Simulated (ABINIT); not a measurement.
# KMgF3 (Pm-3m): making up for missing bands, part 2 of 2

Can a closure trick stand in for empty bands in GW on KMgF3 (Pm-3m)?

ABINIT 10.8.3.22 (patched build); PBE and many-body steps on it, plane waves. Known limits of the many-body steps: not at the basis limit; coarse k mesh.

So far. Step 3 (Screening, 2×2×2 mesh, 67 bands, screening to 122.5 eV): Local fields lower ε∞ by 6 %. On a Γ-centred mesh this coarse the value itself is usually too large, while a short band sum pulls it down. Step 4 (67 bands): The gap on the mesh goes from 7.35 eV to 11.10 eV, a correction of +3.74 eV.

## (6) 28 bands

This step: G0W0 on PBE, plane waves, norm-conserving pseudopotentials.

run.abi

```
acell 3*1.0 Angstrom
rprim 
  3.985900000000 0.000000000000 0.000000000000
  0.000000000000 3.985900000000 0.000000000000
  0.000000000000 0.000000000000 3.985900000000
ntypat 3
znucl 19 12 9
natom 5
typat 1 2 3 3 3
xred 
  0.500000000000 0.500000000000 0.500000000000
  0.000000000000 0.000000000000 0.000000000000
  0.500000000000 0.000000000000 0.000000000000
  0.000000000000 0.500000000000 0.000000000000
  0.000000000000 0.000000000000 0.500000000000
pp_dirpath "pseudos"
pseudos "K.upf, Mg.upf, F.upf"
ecut 38
ngkpt 2 2 2
nshiftk 1
shiftk 0 0 0
kptopt 1
chksymbreak 0
istwfk *1
occopt 1
irdwfk 1
optdriver 4
nband 28
gwcalctyp 0
ecutsigx 38
symsigma 1
nkptgw 2
kptgw 
  0.5000000000 0.5000000000 0.5000000000
  0.0000000000 0.0000000000 0.0000000000
bdgw 
  18 23
  18 23
ecuteps 4.5
irdscr 1
ppmodel 1
indata_prefix "in"
outdata_prefix "out"
tmpdata_prefix "tmp"
```

The run is started by

```console
> abinit run.abi > log
```

Numbers of over 12 decimals in the logs are rounded to 6 here.

Output:

```text
.Version 10.8.3.22 of ABINIT. v10.8.2 released Aug 2026.

 Symmetries : space group Pm -3 m (#221); Bravais cP (primitive cubic)
[... echo of the input left out ...]
== DATASET  1 ==================================================================
-   mpi_nproc: 1, omp_nthreads: -1 (-1 if OMP is not activated)

--- !DatasetInfo
iteration_state: {dtset: 1, }
dimensions: {natom: 5, nkpt: 4, mband: 28, nsppol: 1, nspinor: 1, nspden: 1, mpw: 4801, }
cutoff_energies: {ecut:  38.0, pawecutdg:  -1.0, }
electrons: {nelect:   4.00000000E+01, charge:   0.00000000E+00, occopt:   1.00000000E+00, tsmear:   1.00000000E-02, }

 SIGMA: Calculation of the GW corrections

 Based on a program developped by R.W. Godby, V. Olevano, G. Onida, and L. Reining.
 Incorporated in ABINIT by V. Olevano, G.-M. Rignanese, and M. Torrent.
.Using double precision arithmetic ; gwpc =  8

[... cell and pseudopotentials left out ...]
--------------------------------------------------------------------------------

 ==== K-mesh for the wavefunctions ====
 Number of points in the irreducible wedge :     4
[... list of points left out ...]
 Together with 48 symmetry operations and time-reversal symmetry
 yields     8 points in the full Brillouin Zone.

 ==== Q-mesh for screening function ====
 Number of points in the irreducible wedge :     4
[... list of points left out ...]
 Together with 48 symmetry operations and time-reversal symmetry
 yields     8 points in the full Brillouin Zone.

 vcoul_init : cutoff-mode = AUXILIARY_FUNCTION
 q-points for optical limit:   1
     1)      0.000010    0.000020    0.000030
 setmesh: FFT mesh size selected  =    45x   45x   45
          total number of points  =        91125

 Number of electrons calculated from density =   40.0000; Expected =   40.0000
[...]
number of omega for Sigma on real axis              0
 max omega for Sigma on real axis  [eV]           0.00
 zcut for avoiding poles [eV]                     0.10

 EPSILON^-1 parameters (SCR file):
 dimension of the eps^-1 matrix on file            179
 dimension of the eps^-1 matrix used               179
 number of plane-waves for wavefunctions          4801
 number of bands                                    28
 number of q-points in IBZ                           4
 number of frequencies                               2
 number of real frequencies                          1
 number of imag frequencies                          1

 matrix elements of self-energy operator (all in [eV])

 Perturbative Calculation

--- !SelfEnergy_ee
iteration_state: {dtset: 1, }
kpoint     : [   0.500,    0.500,    0.500, ]
spin       : 1
KS_gap     :   10.483
QP_gap     :   17.209
Delta_QP_KS:    6.726
data: !SigmaeeData |
     Band     E0 <VxcDFT>   SigX SigC(E0)      Z dSigC/dE  Sig(E)    E-E0       E
       18   0.825 -22.989 -30.354   4.168   0.824  -0.214 -25.622  -2.633  -1.808
       19   0.825 -22.989 -30.354   4.168   0.824  -0.214 -25.622  -2.633  -1.808
       20   0.825 -22.989 -30.354   4.168   0.824  -0.214 -25.622  -2.633  -1.808
[...]
--- !SelfEnergy_ee
iteration_state: {dtset: 1, }
kpoint     : [   0.000,    0.000,    0.000, ]
spin       : 1
KS_gap     :    7.679
QP_gap     :   13.298
Delta_QP_KS:    5.619
data: !SigmaeeData |
     Band     E0 <VxcDFT>   SigX SigC(E0)      Z dSigC/dE  Sig(E)    E-E0       E
[...]
22  10.942 -10.106  -4.678  -1.339   0.918  -0.090  -6.354   3.752  14.694
       23  10.942 -10.106  -4.678  -1.339   0.918  -0.090  -6.354   3.752  14.694

== END DATASET(S) ==============================================================
================================================================================

 -outvars: echo values of variables after computation  --------
           etotal      0.0000000000E+00
            nband          28
             nkpt           4
          spgroup         221
 [... the other variables as echoed above ...]

 Calculation completed.
```

Run time: 6.3 s. Hardware: 1 MPI rank of Arm Neoverse V1, shared host; peak memory 0.24 GiB.

Numbers from this step:

- G0W0 gap on the points computed: 12.97 eV
- starting gap on the mesh: 7.354 eV
- k of the valence top: 0.5, 0.5, 0.5
- k of the conduction bottom: 0, 0, 0
- Z at the valence top: 0.824
- Z at the conduction bottom: 0.918
- least direct G0W0 gap on the computed points: 13.30 eV

Against G0W0 in ABINIT (2×2×2 mesh, 67 bands, screening to 122.5 eV, Godby-Needs plasmon pole), the gap moves by +1.874 eV.

## (7) Screening, 2×2×2 mesh, 28 bands, screening to 122.5 eV

This step: RPA screening on PBE, plane waves, norm-conserving pseudopotentials.

Changes to run.abi since step 6:

```diff
@@ -26,17 +26,10 @@
 irdwfk 1
-optdriver 4
+optdriver 3
 nband 28
-gwcalctyp 0
-ecutsigx 38
-symsigma 1
-nkptgw 2
-kptgw 
-  0.5000000000 0.5000000000 0.5000000000
-  0.0000000000 0.0000000000 0.0000000000
-bdgw 
-  18 23
-  18 23
 ecuteps 4.5
-irdscr 1
-ppmodel 1
+inclvkb 2
+awtr 1
+symchi 1
+gwcomp 1
+gwencomp 1.5
 indata_prefix "in"
```

The run is started by

```console
> abinit run.abi > log
```

Output:

```text
.Version 10.8.3.22 of ABINIT. v10.8.2 released Aug 2026.

 Symmetries : space group Pm -3 m (#221); Bravais cP (primitive cubic)
[... echo of the input left out ...]
== DATASET  1 ==================================================================
-   mpi_nproc: 1, omp_nthreads: -1 (-1 if OMP is not activated)

--- !DatasetInfo
iteration_state: {dtset: 1, }
dimensions: {natom: 5, nkpt: 4, mband: 28, nsppol: 1, nspinor: 1, nspden: 1, mpw: 4801, }
cutoff_energies: {ecut:  38.0, pawecutdg:  -1.0, }
[...]
--------------------------------------------------------------------------------
[... chi0 elements left out ...]
 For q-point:  0.000010 0.000020 0.000030
  dielectric constant =   1.7000
  dielectric constant without local fields =   1.7734

  Average fulfillment of the sum rule on Im[epsilon] for q-point    1 :     91.95  [%]
[... wings left out ...]
  q-point number  2        q = ( 0.500000, 0.000000, 0.000000) [r.l.u.]
--------------------------------------------------------------------------------
[... chi0 elements left out ...]
  Average fulfillment of the sum rule on Im[epsilon] for q-point    2 :    101.88  [%]

 [... 2 further q-points ...]
```

The job ended after 15 s (1 MPI rank; peak memory 0.21 GiB).

Numbers from this step:

```
ε∞ with local fields, on this mesh, along the program's q direction : 1.7
the same without local fields                                       : 1.773
plasma frequency                                                    : 29.51 eV
plane waves in the screening matrix                                 : 179
```

## (8) 28 bands, completed

This step: G0W0 on PBE, plane waves, norm-conserving pseudopotentials.

Changes to run.abi since step 7:

```diff
@@ -26,8 +26,17 @@
 irdwfk 1
-optdriver 3
+optdriver 4
 nband 28
+gwcalctyp 0
+ecutsigx 38
+symsigma 1
+nkptgw 2
+kptgw 
+  0.5000000000 0.5000000000 0.5000000000
+  0.0000000000 0.0000000000 0.0000000000
+bdgw 
+  18 23
+  18 23
 ecuteps 4.5
-inclvkb 2
-awtr 1
-symchi 1
+irdscr 1
+ppmodel 1
 gwcomp 1
```

The run is started by

```console
> abinit run.abi > log
```

Output:

```text
.Version 10.8.3.22 of ABINIT. v10.8.2 released Aug 2026.

 Symmetries : space group Pm -3 m (#221); Bravais cP (primitive cubic)
[... echo of the input left out ...]
== DATASET  1 ==================================================================
-   mpi_nproc: 1, omp_nthreads: -1 (-1 if OMP is not activated)

--- !DatasetInfo
iteration_state: {dtset: 1, }
dimensions: {natom: 5, nkpt: 4, mband: 28, nsppol: 1, nspinor: 1, nspden: 1, mpw: 4801, }
cutoff_energies: {ecut:  38.0, pawecutdg:  -1.0, }
[...]
Band     E0 <VxcDFT>   SigX SigC(E0)      Z dSigC/dE  Sig(E)    E-E0       E
[...]
22  10.942 -10.106  -4.678  -2.791   0.921  -0.086  -7.678   2.429  13.370
       23  10.942 -10.106  -4.678  -2.791   0.921  -0.086  -7.678   2.429  13.370

== END DATASET(S) ==============================================================
================================================================================

 -outvars: echo values of variables after computation  --------
           etotal      0.0000000000E+00
            nband          28
             nkpt           4
          spgroup         221
 [... the other variables as echoed above ...]

 Calculation completed.
```

The job ended after 6.8 s (1 MPI rank; peak memory 0.24 GiB).

Numbers from this step:

- G0W0 gap on the points computed: 12.31 eV
- starting gap on the mesh: 7.354 eV
- k of the valence top: 0.5, 0.5, 0.5
- k of the conduction bottom: 0, 0, 0
- least direct G0W0 gap on the computed points: 12.64 eV

Against G0W0 in ABINIT (2×2×2 mesh, 67 bands, screening to 122.5 eV, Godby-Needs plasmon pole), the gap moves by +1.217 eV.

## (9) Screening, 2×2×2 mesh, 36 bands, screening to 122.5 eV

This step: RPA screening on PBE, plane waves, norm-conserving pseudopotentials.

Changes to run.abi since step 8:

```diff
@@ -26,19 +26,8 @@
 irdwfk 1
-optdriver 4
-nband 28
-gwcalctyp 0
-ecutsigx 38
-symsigma 1
-nkptgw 2
-kptgw 
-  0.5000000000 0.5000000000 0.5000000000
-  0.0000000000 0.0000000000 0.0000000000
-bdgw 
-  18 23
-  18 23
+optdriver 3
+nband 36
 ecuteps 4.5
-irdscr 1
-ppmodel 1
-gwcomp 1
-gwencomp 1.5
+inclvkb 2
+awtr 1
+symchi 1
 indata_prefix "in"
```

The run is started by

```console
> abinit run.abi > log
```

Output:

```text
.Version 10.8.3.22 of ABINIT. v10.8.2 released Aug 2026.

 Symmetries : space group Pm -3 m (#221); Bravais cP (primitive cubic)
[... echo of the input left out ...]
== DATASET  1 ==================================================================
-   mpi_nproc: 1, omp_nthreads: -1 (-1 if OMP is not activated)

--- !DatasetInfo
iteration_state: {dtset: 1, }
dimensions: {natom: 5, nkpt: 4, mband: 36, nsppol: 1, nspinor: 1, nspden: 1, mpw: 4801, }
cutoff_energies: {ecut:  38.0, pawecutdg:  -1.0, }
[...]
--------------------------------------------------------------------------------
[... chi0 elements left out ...]
 For q-point:  0.000010 0.000020 0.000030
  dielectric constant =   1.9205
  dielectric constant without local fields =   2.0323

  Average fulfillment of the sum rule on Im[epsilon] for q-point    1 :     14.84  [%]
[... wings left out ...]
  q-point number  2        q = ( 0.500000, 0.000000, 0.000000) [r.l.u.]
--------------------------------------------------------------------------------
[... chi0 elements left out ...]
  Average fulfillment of the sum rule on Im[epsilon] for q-point    2 :     22.41  [%]

 [... 2 further q-points ...]
```

The job ended after 8.8 s (1 MPI rank; peak memory 0.21 GiB).

Numbers from this step:

```yaml
eps_infinity_with_local_fields_on_this_mesh_along_the_program_s_q_direction: 1.921
the_same_without_local_fields: 2.032
plasma_frequency: 29.51 eV
plane_waves_in_the_screening_matrix: 179
```

## (10) 36 bands

This step: G0W0 on PBE, plane waves, norm-conserving pseudopotentials.

Changes to run.abi since step 9:

```diff
@@ -26,8 +26,17 @@
 irdwfk 1
-optdriver 3
+optdriver 4
 nband 36
+gwcalctyp 0
+ecutsigx 38
+symsigma 1
+nkptgw 2
+kptgw 
+  0.5000000000 0.5000000000 0.5000000000
+  0.0000000000 0.0000000000 0.0000000000
+bdgw 
+  18 23
+  18 23
 ecuteps 4.5
-inclvkb 2
-awtr 1
-symchi 1
+irdscr 1
+ppmodel 1
 indata_prefix "in"
```

The run is started by

```console
> abinit run.abi > log
```

Output:

```text
.Version 10.8.3.22 of ABINIT. v10.8.2 released Aug 2026.

 Symmetries : space group Pm -3 m (#221); Bravais cP (primitive cubic)
[... echo of the input left out ...]
== DATASET  1 ==================================================================
-   mpi_nproc: 1, omp_nthreads: -1 (-1 if OMP is not activated)

--- !DatasetInfo
iteration_state: {dtset: 1, }
dimensions: {natom: 5, nkpt: 4, mband: 36, nsppol: 1, nspinor: 1, nspden: 1, mpw: 4801, }
cutoff_energies: {ecut:  38.0, pawecutdg:  -1.0, }
[...]
Band     E0 <VxcDFT>   SigX SigC(E0)      Z dSigC/dE  Sig(E)    E-E0       E
[...]
22  10.942 -10.106  -4.678  -1.878   0.908  -0.101  -6.882   3.225  14.166
       23  10.942 -10.106  -4.678  -1.878   0.908  -0.101  -6.882   3.225  14.166

== END DATASET(S) ==============================================================
================================================================================

 -outvars: echo values of variables after computation  --------
           etotal      0.0000000000E+00
            nband          36
             nkpt           4
          spgroup         221
 [... the other variables as echoed above ...]

 Calculation completed.
```

Wall time 7.3 s (1 MPI rank); peak memory 0.24 GiB.

This step gave:

- G0W0 gap on the points computed: 11.73 eV
- starting gap on the mesh: 7.354 eV
- k of the valence top: 0.5, 0.5, 0.5
- k of the conduction bottom: 0, 0, 0
- least direct G0W0 gap on the computed points: 12.08 eV

Against G0W0 in ABINIT (2×2×2 mesh, 67 bands, screening to 122.5 eV, Godby-Needs plasmon pole), the gap moves by +0.630 eV.

## (11) Screening, 2×2×2 mesh, 36 bands, screening to 122.5 eV

This step: RPA screening on PBE, plane waves, norm-conserving pseudopotentials.

Changes to run.abi since step 10:

```diff
@@ -26,17 +26,10 @@
 irdwfk 1
-optdriver 4
+optdriver 3
 nband 36
-gwcalctyp 0
-ecutsigx 38
-symsigma 1
-nkptgw 2
-kptgw 
-  0.5000000000 0.5000000000 0.5000000000
-  0.0000000000 0.0000000000 0.0000000000
-bdgw 
-  18 23
-  18 23
 ecuteps 4.5
-irdscr 1
-ppmodel 1
+inclvkb 2
+awtr 1
+symchi 1
+gwcomp 1
+gwencomp 3
 indata_prefix "in"
```

The run is started by

```console
> abinit run.abi > log
```

Output:

```text
.Version 10.8.3.22 of ABINIT. v10.8.2 released Aug 2026.

 Symmetries : space group Pm -3 m (#221); Bravais cP (primitive cubic)
[... echo of the input left out ...]
== DATASET  1 ==================================================================
-   mpi_nproc: 1, omp_nthreads: -1 (-1 if OMP is not activated)

--- !DatasetInfo
iteration_state: {dtset: 1, }
dimensions: {natom: 5, nkpt: 4, mband: 36, nsppol: 1, nspinor: 1, nspden: 1, mpw: 4801, }
cutoff_energies: {ecut:  38.0, pawecutdg:  -1.0, }
[...]
--------------------------------------------------------------------------------
[... chi0 elements left out ...]
 For q-point:  0.000010 0.000020 0.000030
  dielectric constant =   1.9259
  dielectric constant without local fields =   2.0323

  Average fulfillment of the sum rule on Im[epsilon] for q-point    1 :    138.60  [%]
[... wings left out ...]
  q-point number  2        q = ( 0.500000, 0.000000, 0.000000) [r.l.u.]
--------------------------------------------------------------------------------
[... chi0 elements left out ...]
  Average fulfillment of the sum rule on Im[epsilon] for q-point    2 :    142.83  [%]

 [... 2 further q-points ...]
```

Run time: 18 s. Hardware: 1 MPI rank; peak memory 0.21 GiB.

This step gave:

```yaml
eps_infinity_with_local_fields_on_this_mesh_along_the_program_s_q_direction: 1.926
the_same_without_local_fields: 2.032
plasma_frequency: 29.51 eV
plane_waves_in_the_screening_matrix: 179
```

## (12) 36 bands, completed

This step: G0W0 on PBE, plane waves, norm-conserving pseudopotentials.

Changes to run.abi since step 11:

```diff
@@ -26,8 +26,17 @@
 irdwfk 1
-optdriver 3
+optdriver 4
 nband 36
+gwcalctyp 0
+ecutsigx 38
+symsigma 1
+nkptgw 2
+kptgw 
+  0.5000000000 0.5000000000 0.5000000000
+  0.0000000000 0.0000000000 0.0000000000
+bdgw 
+  18 23
+  18 23
 ecuteps 4.5
-inclvkb 2
-awtr 1
-symchi 1
+irdscr 1
+ppmodel 1
 gwcomp 1
```

The run is started by

```console
> abinit run.abi > log
```

Output:

```text
.Version 10.8.3.22 of ABINIT. v10.8.2 released Aug 2026.

 Symmetries : space group Pm -3 m (#221); Bravais cP (primitive cubic)
[... echo of the input left out ...]
== DATASET  1 ==================================================================
-   mpi_nproc: 1, omp_nthreads: -1 (-1 if OMP is not activated)

--- !DatasetInfo
iteration_state: {dtset: 1, }
dimensions: {natom: 5, nkpt: 4, mband: 36, nsppol: 1, nspinor: 1, nspden: 1, mpw: 4801, }
cutoff_energies: {ecut:  38.0, pawecutdg:  -1.0, }
[...]
Band     E0 <VxcDFT>   SigX SigC(E0)      Z dSigC/dE  Sig(E)    E-E0       E
[...]
22  10.942 -10.106  -4.678  -2.612   0.911  -0.097  -7.541   2.566  13.507
       23  10.942 -10.106  -4.678  -2.612   0.911  -0.097  -7.541   2.566  13.507

== END DATASET(S) ==============================================================
================================================================================

 -outvars: echo values of variables after computation  --------
           etotal      0.0000000000E+00
            nband          36
             nkpt           4
          spgroup         221
 [... the other variables as echoed above ...]

 Calculation completed.
```

Run time: 7.3 s. Hardware: 1 MPI rank; peak memory 0.24 GiB.

This step gave:

| Item | Value |
| --- | --- |
| G0W0 gap on the points computed | 11.49 eV |
| starting gap on the mesh | 7.354 eV |
| k of the valence top | 0.5, 0.5, 0.5 |
| k of the conduction bottom | 0, 0, 0 |
| least direct G0W0 gap on the computed points | 11.84 eV |

Against G0W0 in ABINIT (2×2×2 mesh, 67 bands, screening to 122.5 eV, Godby-Needs plasmon pole), the gap moves by +0.390 eV.

## (13) The runs together

Times are wall times on 1 MPI rank of Arm Neoverse V1, shared host, good to a factor of about two. A run's time includes the screening step that it read.

```tsv
run	mesh	bands	screening cutoff (eV)	DFT gap (eV)	gap on the mesh (eV)	direct (eV)	ε∞ used	time
67 bands	2×2×2	67	122.5	7.354	11.098	11.457	2.02	27 s
28 bands	2×2×2	28	122.5	7.354	12.972	13.298	1.69	12 s
28 bands, completed	2×2×2	28	122.5	7.354	12.315	12.638	1.70	21 s
36 bands	2×2×2	36	122.5	7.354	11.728	12.080	1.92	16 s
36 bands, completed	2×2×2	36	122.5	7.354	11.488	11.837	1.93	25 s
```

## (14) Results

```
67 bands            : 11.098 eV
28 bands            : 12.972 eV
28 bands, completed : 12.315 eV
36 bands            : 11.728 eV
36 bands, completed : 11.488 eV
```

28 bands: +1.874 eV against 67 bands. 28 bands, completed: +1.217 eV against 67 bands. 36 bands: +0.630 eV against 67 bands. 36 bands, completed: +0.390 eV against 67 bands. The row with most bands is itself short of the limit, so it is no exact reference, and agreement of a truncated run with it can be a cancellation between the edges. In the G0W0 runs levels were corrected at 2 k points alone, so a gap called «on the mesh» is the least over those, and an edge elsewhere would be missed. The 2×2×2 mesh is coarse for this cell, which bears on the long-range parts of exchange and screening. This is the ideal cubic cell; many perovskites, halides above all, are cubic only on average, and local tilts or off-centring can widen the gap.

[Paths, hosts, dates, memory and timing lines, banners, echoed tables and standing remarks are left out of the program output.]

[Logs are printed without paths, hosts, clocks, repeated set-up lines and the standing remarks that a program may print on its own settings, such as how far it seeks lower states.]

[Runs of the session that timed out or met a known fault of the program may be left out.]

[Hosts, paths, dates, database ids (printed as entryN), source tags and the programs' standing remarks are cut or masked in the printed files.]

[G0W0 gaps are taken among the corrected bands and points alone; a level outside them can change the order at an edge.]

[Where the unnamed code stands beside ABINIT at settings called matched, ABINIT's density can come from a denser mesh and the files from another edition; pairs whose starting gaps differed by over 0.03 eV were left out, so agreement reads better than it is.]
